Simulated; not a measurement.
## Phonons of SrNbO3 (Pm-3m) against volume

Does SrNbO3 (Pm-3m) expand much on heating, by its phonons?

Main program and level: unnamed code; DFT PBEsol, scalar-relativistic, plane waves, PAW; PAW set soft_1.

### Step 1. Starting point

It takes space group Pm-3m (No. 221, cubic). The conventional cell has a = 4.018 Å, b = 4.018 Å, c = 4.018 Å, α = 90.00°, β = 90.00°, γ = 90.00°. Nearest to Sr lie 12 O at 2.84 Å. Nearest to Nb lie 6 O at 2.01 Å. Nearest to O lie 2 Nb at 2.01 Å and 4 Sr at 2.84 Å. Farther neighbours and most contacts between anions are not listed.

Coordinates:

```cif
data_structure
_symmetry_space_group_name_H-M 'Pm-3m'
_symmetry_Int_Tables_number 221
_cell_length_a 4.0180
_cell_length_b 4.0180
_cell_length_c 4.0180
_cell_angle_alpha 90.000
_cell_angle_beta 90.000
_cell_angle_gamma 90.000
_cell_volume 64.87
loop_
_atom_site_label
_atom_site_type_symbol
_atom_site_symmetry_multiplicity
_atom_site_Wyckoff_symbol
_atom_site_fract_x
_atom_site_fract_y
_atom_site_fract_z
_atom_site_occupancy
Sr1 Sr 1 b 0.50000 0.50000 0.50000 1
Nb1 Nb 1 a 0.00000 0.00000 0.00000 1
O1 O 3 d 0.00000 0.50000 0.00000 1
```

### Step 2. Response at finite wavevector

The cell comes from relaxations at this level that are not shown. Stability and thermal properties need the whole zone. Linear response on a 4×4×4 q mesh gives force constants as far as a supercell of that size would.

Contents of input.yaml:

```yaml
crystal:
  lattice:
    - [4.0179897552, 0.0, 0.0]
    - [0.0, 4.0179897552, 0.0]
    - [0.0, 0.0, 4.0179897552]
  atoms:
    - { symbol: Sr, position: [0.5, 0.5, 0.5] }
    - { symbol: Nb, position: [0.0, 0.0, 0.0] }
    - { symbol: O, position: [0.0, 0.5, 0.0] }
    - { symbol: O, position: [0.0, 0.0, 0.5] }
    - { symbol: O, position: [0.5, 0.0, 0.0] }
kpoints:
  mp_grid: { grid: [12, 12, 12] }
hamiltonian:
  xc: pbesol
  pseudopotentials: { kind: paw, paw: { folder: soft_1 }, xc_functional: pbe }
scf:
  occupations: { method: methfessel_paxton, width: 0.2 }
output:
  eigenvalues: true
phonons:
  method: dfpt
  qmesh: [4, 4, 4]
  temperatures: { t_max: 1000, t_step: 50 }
  qpath:
    path:
      - [[0.0, 0.0, 0.0], [0.0, 0.5, 0.0], [0.5, 0.5, 0.0], [0.0, 0.0, 0.0], [0.5, 0.5, 0.5], [0.0, 0.5, 0.0]]
      - [[0.5, 0.5, 0.5], [0.5, 0.5, 0.0]]
    npoints: 10
```

Run with:

```sh
dft run input.yaml --threads 4 --pin off --max-ram 10240MiB --backend cpu --events-out ev --progress --plain --runs-dir out
```

Numbers of over 12 decimals in the logs are rounded to 6 here.

The log of the run:

```text
Engine: dft, x86_64-unknown-linux-gnu
Pseudopotentials: kind: paw
Pseudopotential: Sr, paw, valence charge 10, recommended cutoff 420 eV (normal), soft_1/Sr.paw
Pseudopotential: Nb, paw, valence charge 13, recommended cutoff 420 eV (normal), soft_1/Nb.paw
Pseudopotential: O, paw, valence charge 6, recommended cutoff 420 eV (normal), soft_1/O.paw
Functional definition: PBEsol
  exchange = pbesol_x
  correlation = pbesol_c
Crystal: 5 atoms, lattice volume = 64.867 Å³
Basis set: ecut = 420 eV, 1309 PW (Γ), exchange–correlation on 54×54×54 points (8 copies of the dense FFT grid, shifted against one another)
Bands: 26, of which v1, the nominal top of the filled ones, is band 21 counted from 1 (20 counted from 0)
Symmetry: 48 space group operations
k-points: 84 of 1728
Non-local potential: Sr, projectors of the file, l = 0: 3, l = 1: 2, l = 2: 2
Non-local potential: Nb, projectors of the file, l = 0: 3, l = 1: 2, l = 2: 2, l = 3: 1
Non-local potential: O, projectors of the file, l = 0: 2, l = 1: 2, l = 2: 1
PAW form: soft (Blöchl's): semilocal exchange-correlation on the pseudo side does not see the compensation charge
PAW frozen core: Sr, regenerated for the run's functional, and the local potential with it (the file was generated under x = pbe(κ = 0.804, μ = 0.219515), c = pbe(β = 0.066725))
PAW frozen core: Nb, regenerated for the run's functional, and the local potential with it (the file was generated under x = pbe(κ = 0.804, μ = 0.219515), c = pbe(β = 0.066725))
PAW frozen core: O, regenerated for the run's functional, and the local potential with it (the file was generated under x = pbe(κ = 0.804, μ = 0.219515), c = pbe(β = 0.066725))
PAW one-centre angular grid: Sr, 110 points (default); XC on 64 Gauss nodes
PAW one-centre angular grid: Nb, 590 points (default); XC on 64 Gauss nodes
PAW one-centre angular grid: O, 110 points (default); XC on 64 Gauss nodes
Initial density: superposition of atomic densities (chi_scale 0.1, normalization cell, long waves kept (reshape's long-wave potential 0.00 eV rms))
Initial wavefunctions: pseudopotential atomic-orbital guess
Functional: x = pbesol(κ = 0.804, μ = 0.123457), c = pbesol(β = 0.046)
SCF iter   1: F=—  HF=-9677.812092 eV  |F-HF|=—  |Δ(HF+E_count)|=         —  Δρ=5.71e-2  dr2=2.37e0  ethr=3.10e-3  ⟨swp⟩=7.2  Hψ=26855  notcnv=0
automatic band count: the SCF goes on with 31 bands, as 26 were too few: the levels above may hold too much charge
preconditioner: auto → Kerker (q_TF=auto, 2.527 Å⁻¹)  [metal: Δε(μ)=0.063 eV  Ē_g=14.857 eV  σ=0.200 eV  W_gap=0.26  n_scr=18 (ndim 8)  ℏωp=25.7 eV  f_vac=0.000  D(μ)=1.43/eV (n_scr^D=6)]
SCF iter   2: F=—  HF=-9677.450751 eV  |F-HF|=—  |Δ(HF+E_count)|=   3.61e-1  S|Δr|=    0.00e0  Δρ=3.25e-2  dr2=8.62e-1  ethr=3.10e-3  ⟨swp⟩=2.1  Hψ=3968  notcnv=0  defer=151
SCF iter   3: F=—  HF=-9677.223089 eV  |F-HF|=—  |Δ(HF+E_count)|=   2.28e-1  S|Δr|=    0.00e0  Δρ=6.21e-3  dr2=3.49e-2  ethr=2.10e-3  ⟨swp⟩=2.4  Hψ=4675  notcnv=0  defer=153
SCF iter   4: F=—  HF=-9677.217608 eV  |F-HF|=—  |Δ(HF+E_count)|=   5.48e-3  S|Δr|=    0.00e0  Δρ=1.99e-3  dr2=2.75e-3  ethr=8.51e-5  ⟨swp⟩=2.4  Hψ=4294  notcnv=0  defer=149
SCF iter   5: F=—  HF=-9677.217710 eV  |F-HF|=—  |Δ(HF+E_count)|=   1.02e-4  S|Δr|=    0.00e0  Δρ=1.70e-3  dr2=1.35e-3  ethr=6.72e-6  ⟨swp⟩=2.6  Hψ=3879  notcnv=0  defer=149
SCF iter   6: F=—  HF=-9677.217428 eV  |F-HF|=—  |Δ(HF+E_count)|=   2.82e-4  S|Δr|=    0.00e0  Δρ=2.61e-4  dr2=3.32e-5  ethr=3.29e-6  ⟨swp⟩=2.0  Hψ=3302  notcnv=0  defer=149
SCF iter   7: F=—  HF=-9677.217446 eV  |F-HF|=—  |Δ(HF+E_count)|=   1.73e-5  S|Δr|=    0.00e0  Δρ=6.94e-5  dr2=3.61e-6  ethr=8.10e-8  ⟨swp⟩=2.4  Hψ=3690  notcnv=0  defer=149
SCF iter   8: F=—  HF=-9677.217447 eV  |F-HF|=—  |Δ(HF+E_count)|=   1.82e-6  S|Δr|=    0.00e0  Δρ=1.32e-5  dr2=1.33e-7  ethr=8.81e-9  ⟨swp⟩=2.3  Hψ=3681  notcnv=0  defer=151
SCF iter   9: F=—  HF=-9677.217447 eV  |F-HF|=—  |Δ(HF+E_count)|=   9.93e-8  S|Δr|=    0.00e0  Δρ=3.41e-6  dr2=1.22e-8  ethr=3.24e-10  ⟨swp⟩=2.3  Hψ=3701  notcnv=0  defer=151
SCF iter  10: F=—  HF=-9677.217447 eV  |F-HF|=—  |Δ(HF+E_count)|=   4.36e-9  S|Δr|=    0.00e0  Δρ=9.62e-7  dr2=6.29e-10  ethr=2.98e-11  ⟨swp⟩=2.5  Hψ=3709  notcnv=0  defer=151
SCF iter  11: F=-9677.217447 eV  HF=-9677.217447 eV  |F-HF|=7.28e-12  |Δ(HF+E_count)|=  2.35e-10  S|Δr|=    0.00e0  Δρ=1.47e-7  dr2=9.70e-12  ethr=1.00e-12  ⟨swp⟩=12.6  Hψ=16268  notcnv=0
SCF 1 converged in 11 iterations: F = -9677.217447 eV  dr2 = 9.70e-12
  greatest PAW one-centre occupation: 0.998 electrons in one spin orbital (limit 2), on the Nb atom at site 1 (counted from 0), in its partial waves of l = 0
phonons: the bands overlap, so this run is a metal and interpolates without the dipole-dipole term. If the crystal is really an insulator or semiconductor, its LO-TO splitting is missing
NSCF: frozen V_eff on 84 k-points
NSCF: frozen V_eff on 343 k-points
DFPT response loops at q = (0, 0, 0) (fractional): preconditioner auto → Kerker (q_TF=auto, 2.527 Å⁻¹) (partly filled bands, converged f_vac=0.001); β = 1.00, the filter's whole step (`scf.mixing.beta` (0.50) is not read by the response loops under this deck's `scf.mixing.preconditioner`; to damp them name `kerker` or `kerker_dos`, under which they read `scf.mixing.beta`, and type it under 1.00, their step now; both keys bind the ground state too); Broyden in place of MSR1
NSCF: frozen V_eff on 1176 k-points
DFPT response loops at q = (0, 0, 0.25) (fractional): mixed as the last ones told, above
NSCF: frozen V_eff on 686 k-points
DFPT response loops at q = (0, 0, -0.5) (fractional): mixed as the last ones told, above
NSCF: frozen V_eff on 2016 k-points
DFPT response loops at q = (0, 0.25, 0.25) (fractional): mixed as the last ones told, above
NSCF: frozen V_eff on 1176 k-points
DFPT response loops at q = (0, 0.25, -0.5) (fractional): mixed as the last ones told, above
NSCF: frozen V_eff on 686 k-points
DFPT response loops at q = (0, -0.5, -0.5) (fractional): mixed as the last ones told, above
NSCF: frozen V_eff on 3456 k-points
DFPT response loops at q = (0.25, 0.25, 0.25) (fractional): mixed as the last ones told, above
NSCF: frozen V_eff on 2016 k-points
DFPT response loops at q = (0.25, 0.25, -0.5) (fractional): mixed as the last ones told, above
NSCF: frozen V_eff on 1176 k-points
DFPT response loops at q = (0.25, -0.5, -0.5) (fractional): mixed as the last ones told, above
NSCF: frozen V_eff on 686 k-points
DFPT response loops at q = (-0.5, -0.5, -0.5) (fractional): mixed as the last ones told, above
SCF converged after 11 iterations
Stability not checked: this state was not tested for a lower state beside it, because cold or Methfessel-Paxton smearing, or corrected tetrahedra, fill the levels in a way that the test cannot read (fill_not_monotonic; see scf.lower_state_search)
Free energy (F): -9677.217447 eV
Harris-Foulkes:  -9677.217447 eV  (|F-HF|=7.28e-12)
Internal energy: -9677.220363 eV  (E = F + TS)
E sigma→0 (E₀):  -9677.218176 eV
Entropy (-TS):   0.002915 eV (0.583 meV/atom)
Fermi energy:    13.704802 eV
Step filling:    the computed levels leave a gap of 0.0290 eV = 0.1 smearing widths at the electron count; against every level under it full and every level over it empty, smearing changes F+E_penalty+E_count by +0.993 meV and its σ→0 estimate by +0.264 meV
--- Per-component energies (eV) ---
  E_band       = -160.102300
  E_kinetic    = 1114.458775
  E_local      = -2393.558143  (includes V_loc(G=0)·N_el)
  E_nonlocal   = 484.896673
  E_hartree    = 777.597853
  E_xc         = -553.106488
  E_vxc        = -631.133739  (∫ρ·V_xc dr)
  E_paw        = -6135.912442  (= ΣΔE_a)
  E_vpaw       = -289.963817  (= ΣTr[D̂ρ^β])
  E_aug_tail   = 0.002275  (compensation charges beyond the density's cutoff)
  E_ewald      = -2972.027787
  E_core_change = 0.428921  (= ΣΔE_core)
  E_smearing   = 0.002915  (= −TS)
  E_closure    = -0.000000  (closes the sum)
  Σ components = -9677.217447   (vs F -9677.217447, Δ=0.00e0)
--- Band table (eV; the first three rows and the last of 84) ---
  k-point 0: bands = [... 17 lower, 9.5727, 9.5727, 9.5727, 12.3868, 12.3868, 12.3868, 15.2652, 15.2652, ... 6 higher]
  k-point 1: bands = [... 17 lower, 9.3154, 9.5383, 9.5383, 12.4051, 12.5895, 12.5895, 15.3649, 15.3810, ... 6 higher]
  k-point 2: bands = [... 17 lower, 8.7495, 9.4766, 9.4766, 12.4563, 13.1034, 13.1034, 15.6423, 15.6955, ... 6 higher]
  k-point 83: bands = [... 17 lower, 9.9677, 9.9677, 9.9677, 16.3855, 16.3855, 16.3855, 16.5752, 16.5752, ... 6 higher]
--- Phonons (Γ-DFPT): 4 representative perturbations + reference (Σ response iterations 12) ---
  ASR residual: 3.270e-4 → 0.000e0 eV/Å²; symmetrization residual: 3.423e-6 eV/Å²
  ASR residual per site (eV/Å²): 2.67e-4 3.27e-4 2.35e-4 2.35e-4 2.35e-4
  Γ frequencies (cm⁻¹): 0.00 0.00 0.00 88.68 88.68 88.68 290.53 290.53 290.53 360.02 360.02 360.02 618.14 618.14 618.14
--- Phonons (arbitrary-q DFPT): 10 irreducible q on the 4×4×4 mesh ---
  q = [0.0000, 0.0000, 0.0000] (star 1, of the zone-centre solve; hermiticity 2.95e-7, symmetrization 6.43e-14): -0.00 0.00 0.00 88.68 88.68 88.68 290.53 290.53 290.53 360.02 360.02 360.02 618.14 618.14 618.14
  q = [0.0000, 0.0000, 0.2500] (star 6, 9 solved perturbations in 4536 linear systems a pass and spin channel, the states on 588 of 1728 k-point pairs; hermiticity 4.17e-7, symmetrization 6.95e-14): 57.51 57.51 96.28 96.28 105.53 178.79 278.56 278.56 302.54 343.53 343.53 414.64 610.83 610.83 650.58
  q = [0.0000, 0.0000, -0.5000] (star 3, 9 solved perturbations in 2646 linear systems a pass and spin channel, the states on 343 of 1728 k-point pairs; hermiticity 1.95e-7, symmetrization 1.51e-10): 70.51 70.51 110.56 110.56 130.57 226.10 273.13 273.13 311.58 337.32 337.32 458.33 603.19 603.19 635.13
  q = [0.0000, 0.2500, 0.2500] (star 12, 9 solved perturbations in 7686 linear systems a pass and spin channel, the states on 1008 of 1728 k-point pairs; hermiticity 2.50e-7, symmetrization 1.72e-14): 66.66 79.09 102.29 116.96 147.82 197.56 235.06 277.80 317.34 333.47 375.08 411.92 603.39 643.37 656.25
  q = [0.0000, 0.2500, -0.5000] (star 12, 15 solved perturbations on 588 of 1728 k-point pairs; hermiticity 2.45e-7, symmetrization 1.53e-10): 69.41 81.43 106.55 133.18 137.39 200.59 248.18 279.43 304.79 358.71 370.75 442.97 595.54 639.36 678.97
  q = [0.0000, -0.5000, -0.5000] (star 3, 9 solved perturbations in 2646 linear systems a pass and spin channel, the states on 343 of 1728 k-point pairs; hermiticity 3.25e-7, symmetrization 1.58e-10): -95.32 69.59 92.08 92.08 159.85 244.17 244.17 286.28 286.28 403.70 403.70 407.05 587.85 640.41 709.85
  q = [0.2500, 0.2500, 0.2500] (star 8, 4 solved perturbations in 4536 linear systems a pass and spin channel, the states on 1728 of 1728 k-point pairs; hermiticity 1.37e-7, symmetrization 1.48e-13): 81.82 81.82 91.96 147.51 147.51 186.94 227.86 290.93 290.93 366.45 366.45 406.79 642.48 642.48 661.57
  q = [0.2500, 0.2500, -0.5000] (star 12, 9 solved perturbations in 7686 linear systems a pass and spin channel, the states on 1008 of 1728 k-point pairs; hermiticity 1.78e-7, symmetrization 1.53e-10): 81.09 84.73 97.80 134.21 135.75 158.93 238.02 291.10 306.10 372.64 375.91 430.41 645.00 652.79 702.85
  q = [0.2500, -0.5000, -0.5000] (star 6, 9 solved perturbations in 4536 linear systems a pass and spin channel, the states on 588 of 1728 k-point pairs; hermiticity 2.48e-7, symmetrization 1.56e-10): -94.50 84.93 94.78 94.78 138.01 138.01 248.81 311.95 311.95 400.86 400.86 402.01 659.27 673.40 739.05
  q = [-0.5000, -0.5000, -0.5000] (star 1, 4 solved perturbations in 931 linear systems a pass and spin channel, the states on 343 of 1728 k-point pairs; hermiticity 9.55e-9, symmetrization 1.72e-10): -92.04 -92.04 -92.04 97.48 97.48 97.48 319.82 319.82 319.82 396.89 396.89 396.89 691.65 691.65 771.79
  sum rule: each row above includes the acoustic sum rule's correction from the zone centre's row sums; it moved no ω² by more than (2.00 cm⁻¹)²
  mesh force constants: q→R imaginary residual 1.03e-18; ASR residual 3.270e-4 → 0.000e0 eV/Å²; symmetrization residual 2.487e-14 eV/Å²
  interpolated dispersion: 62 rows × 15 modes
  density of states and harmonic sums: on the 16×16×16 q-mesh, interpolated from the force constants of a 4×4×4 supercell (no non-analytic term)
  largest difference from the sums on the solved wave vectors: F 1.22e-2 eV, S 1.31e-5 and C_V 5.16e-6 eV/K
  zero-point energy: 0.285386 eV/cell   skipped modes (ω ≤ 0): 54, of them read as no rigid motion or as one in doubt: 51 (2.227e-1 modes/cell left out, lowest -95.32 cm⁻¹)   left out of the sums: 1.49e-2 of the cell's modes: C_V's classical limit lies that fraction below 3 k_B per atom; for a crystal, a wire or a layer, F and S can be off by more, and a phonons.interpolated_qmesh denser along its periods is the remedy for the sampling
```

Wall time 15 min (4 threads of Intel Xeon 6975P-C (Granite Rapids), shared host); peak memory 5.9 GiB.

Reading the cycles: dr2 is the Hartree energy of the density residual (eV), the measure of convergence; HF is the Harris–Foulkes estimate of the energy, which meets the free energy F at convergence.

Numbers from this step:

| Property | Result |
| --- | --- |
| volume per atom | 12.97 Å³ |
| gap on the k-mesh | 0 eV |
| sum-rule residual before enforcement | 3.27e-4 eV/Å² |
| lowest frequency on the path | -95.32 cm⁻¹ |
| point group | m-3m |
| highest frequency on the path or at a solved wavevector | 771.8 cm⁻¹ |
| highest optical mode at the zone centre (no LO-TO term) | 618.1 cm⁻¹ |
| lowest optical zone-centre mode | 88.68 cm⁻¹ |
| lowest mode on the q mesh (acoustic modes at Γ apart) | -95.32 cm⁻¹ |

Frequencies (cm⁻¹) solved at each irreducible wavevector; negative means imaginary. Frequencies by wavevector, by row:

| q in reciprocal lattice units | star | mode 1 | mode 2 | mode 3 | mode 4 | mode 13 | mode 14 | mode 15 |
| --- | --- | --- | --- | --- | --- | --- | --- | --- |
| 0 0 0 | 1 | 0 | 0 | 0 | 88.7 | 618.1 | 618.1 | 618.1 |
| 0 0 0.25 | 6 | 57.5 | 57.5 | 96.3 | 96.3 | 610.8 | 610.8 | 650.6 |
| 0 0 -0.5 | 3 | 70.5 | 70.5 | 110.6 | 110.6 | 603.2 | 603.2 | 635.1 |
| 0 0.25 0.25 | 12 | 66.7 | 79.1 | 102.3 | 117 | 603.4 | 643.4 | 656.2 |
| 0 0.25 -0.5 | 12 | 69.4 | 81.4 | 106.5 | 133.2 | 595.5 | 639.4 | 679 |
| 0 -0.5 -0.5 | 3 | -95.3 | 69.6 | 92.1 | 92.1 | 587.9 | 640.4 | 709.9 |
| 0.25 0.25 0.25 | 8 | 81.8 | 81.8 | 92 | 147.5 | 642.5 | 642.5 | 661.6 |
| 0.25 0.25 -0.5 | 12 | 81.1 | 84.7 | 97.8 | 134.2 | 645 | 652.8 | 702.9 |
| 0.25 -0.5 -0.5 | 6 | -94.5 | 84.9 | 94.8 | 94.8 | 659.3 | 673.4 | 739 |
| -0.5 -0.5 -0.5 | 1 | -92 | -92 | -92 | 97.5 | 691.6 | 691.6 | 771.8 |

Symmetry leaves 10 wavevectors to solve. The lowest mode among them, the acoustic zeros apart, lies at q = (0, -0.5, -0.5) and is imaginary, 95.3i cm⁻¹, so the energy falls along it.

### Step 3. Relaxing at another volume, volume ratio 0.97

The volume is scaled by 0.97 and held; symmetry leaves nothing to relax, so this is a single point. The modes can then be followed against volume.

input.yaml, the sections that differ from step 2:

```yaml
crystal:
  lattice:
    - [3.9774012251, 0.0, 0.0]
    - [0.0, 3.9774012251, 0.0]
    - [0.0, 0.0, 3.9774012251]
  atoms:
    - { symbol: Sr, position: [0.5, 0.5, 0.5] }
    - { symbol: Nb, position: [0.0, 0.0, 0.0] }
    - { symbol: O, position: [0.0, 0.5, 0.0] }
    - { symbol: O, position: [0.0, 0.0, 0.5] }
    - { symbol: O, position: [0.5, 0.0, 0.0] }
output:
  forces: true
  stress: true
  eigenvalues: true
# kpoints, hamiltonian, scf: as in step 2
# phonons: removed
```

The log of the run:

```text
[...]
Crystal: 5 atoms, lattice volume = 62.921 Å³
Basis set: ecut = 420 eV, 1237 PW (Γ), exchange–correlation on 54×54×54 points (8 copies of the dense FFT grid, shifted against one another)
Bands: 26, of which v1, the nominal top of the filled ones, is band 21 counted from 1 (20 counted from 0)
Symmetry: 48 space group operations
[...]
k-points: 84 of 1728
[...]
k-point 0: bands = [... 17 lower, 10.0328, 10.0328, 10.0328, 12.8647, 12.8647, 12.8647, 15.7277, 15.7277, ... 6 higher]
  k-point 1: bands = [... 17 lower, 9.7631, 9.9990, 9.9990, 12.8842, 13.0767, 13.0767, 15.8348, 15.8491, ... 6 higher]
  k-point 2: bands = [... 17 lower, 9.1669, 9.9377, 9.9377, 12.9389, 13.6141, 13.6141, 16.1329, 16.1788, ... 6 higher]
  k-point 83: bands = [... 17 lower, 10.3965, 10.3965, 10.3965, 17.0691, 17.0691, 17.0691, 17.1173, 17.1173, ... 6 higher]
[key lines of the parts left out:]
SCF converged after 8 iterations
Free energy (F): -9677.181073 eV
Fermi energy:    14.247730 eV
P = ⅓ Tr σ = 6.1557 GPa (61.557 kbar)
```

Elapsed: 1.5 s, on 4 threads; peak memory 0.49 GiB.

This run has no spin polarisation although its electron count is odd.

Numbers from this step:

- pressure: 6.156 GPa
- volume per atom: 12.58 Å³

[end of part 1 of 2]

[Logs are printed without paths, hosts, clocks, repeated set-up lines and the standing remarks that a program may print on its own settings, such as how far it seeks lower states.]

[Hosts, paths, dates, database ids (printed as entryN), source tags and the programs' standing remarks are cut or masked in the printed files.]
